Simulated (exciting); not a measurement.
Two BSE runs for the O K edge of ZrPbO3, space group Pm-3m. Run A: exciting, all-electron LAPW+lo, LDA, exchange and screened direct term (singlet BSE), 4×4×4 shifted k points, 32 conduction bands, |G+q| up to 3 bohr⁻¹, full RPA screening with nempty = 58, Lorentzian half width 0.45 eV. Run B differs in one setting: k mesh, kernel cutoff, basis, band set, screening or width.

Energy from the Kohn–Sham onset, core level to the lowest empty state found on the meshes used; one zero for both, scaled to A's maximum:

| E (eV) | A | B |
| --- | --- | --- |
| -5.0 | 0.01 | 0.00 |
| -4.5 | 0.01 | 0.00 |
| -4.0 | 0.02 | 0.00 |
| -3.5 | 0.02 | 0.01 |
| -3.0 | 0.03 | 0.01 |
| -2.5 | 0.03 | 0.01 |
| -2.0 | 0.04 | 0.01 |
| -1.5 | 0.06 | 0.02 |
| -1.0 | 0.10 | 0.03 |
| -0.5 | 0.18 | 0.05 |
| 0.0 | 0.43 | 0.29 |
| 0.5 | 0.86 | 1.57 |
| 1.0 | 1.00 | 1.63 |
| 1.5 | 0.72 | 0.71 |
| 2.0 | 0.46 | 0.45 |
| 2.5 | 0.33 | 0.30 |
| 3.0 | 0.25 | 0.24 |
| 3.5 | 0.18 | 0.13 |
| 4.0 | 0.14 | 0.07 |
| 4.5 | 0.16 | 0.08 |
| 5.0 | 0.26 | 0.22 |
| 5.5 | 0.33 | 0.55 |
| 6.0 | 0.28 | 0.18 |
| 6.5 | 0.30 | 0.28 |
| 7.0 | 0.31 | 0.22 |
| 7.5 | 0.33 | 0.26 |
| 8.0 | 0.38 | 0.51 |
| 8.5 | 0.40 | 0.55 |
| 9.0 | 0.38 | 0.37 |
| 9.5 | 0.36 | 0.40 |
| 10.0 | 0.34 | 0.37 |
| 10.5 | 0.31 | 0.28 |
| 11.0 | 0.26 | 0.27 |
| 11.5 | 0.21 | 0.24 |
| 12.0 | 0.16 | 0.09 |
| 12.5 | 0.16 | 0.17 |
| 13.0 | 0.16 | 0.13 |
| 13.5 | 0.17 | 0.17 |
| 14.0 | 0.18 | 0.13 |
| 14.5 | 0.24 | 0.25 |
| 15.0 | 0.31 | 0.48 |
| 15.5 | 0.27 | 0.27 |
| 16.0 | 0.23 | 0.26 |
| 16.5 | 0.20 | 0.21 |
| 17.0 | 0.17 | 0.14 |
| 17.5 | 0.15 | 0.13 |
| 18.0 | 0.13 | 0.14 |
| 18.5 | 0.10 | 0.09 |
| 19.0 | 0.09 | 0.07 |
| 19.5 | 0.07 | 0.06 |
| 20.0 | 0.06 | 0.05 |
| 20.5 | 0.06 | 0.05 |
| 21.0 | 0.07 | 0.07 |

Which is the likeliest?

The half width (eV) from 0.45 to 0.11. Against run A the r.m.s. difference is 37 %. The highest maximum lies at 1.0 eV (1.69), against 0.9 eV (1.00). Only the width of each line changes; the area stays. A table step wider than the lines misses their tops. Other settings could leave a like mark; this is the change that was made.

Measured cost of this study's runs, whether or not they are used above (exciting, LDA, LAPW, ZrPbO3, 5 atoms, k-mesh 4×4×4), on shared hosts:

| run | empty bands | hardware | runs | wall time |
| --- | --- | --- | --- | --- |
| SCF | – | 2 MPI ranks of Arm Neoverse V2 | 2 | 76 to 84 s each |
| core-level BSE | 32 | 2 MPI ranks of Arm Neoverse V2 | 1 | 33 min |
| independent-particle core spectrum, from stored matrix elements | 32 | 2 threads of Arm Neoverse V2 | 1 | 3 s |
| core-level BSE without the direct term, from stored matrix elements | 32 | 2 threads of Arm Neoverse V2 | 1 | 48 s |
| core-level BSE, from stored matrix elements | 32 | 2 threads of Arm Neoverse V2 | 1 | 48 s |
| core-level BSE, from stored matrix elements (altered settings) | 1 | 2 MPI ranks of Arm Neoverse V2 | 1 | 3.4 min |

Each time is that of one step. Some steps read the files of earlier runs, which need not all be listed here.

[Hosts, paths, dates, database ids (printed as entryN), source tags and the programs' standing remarks are cut or masked in the printed files.]
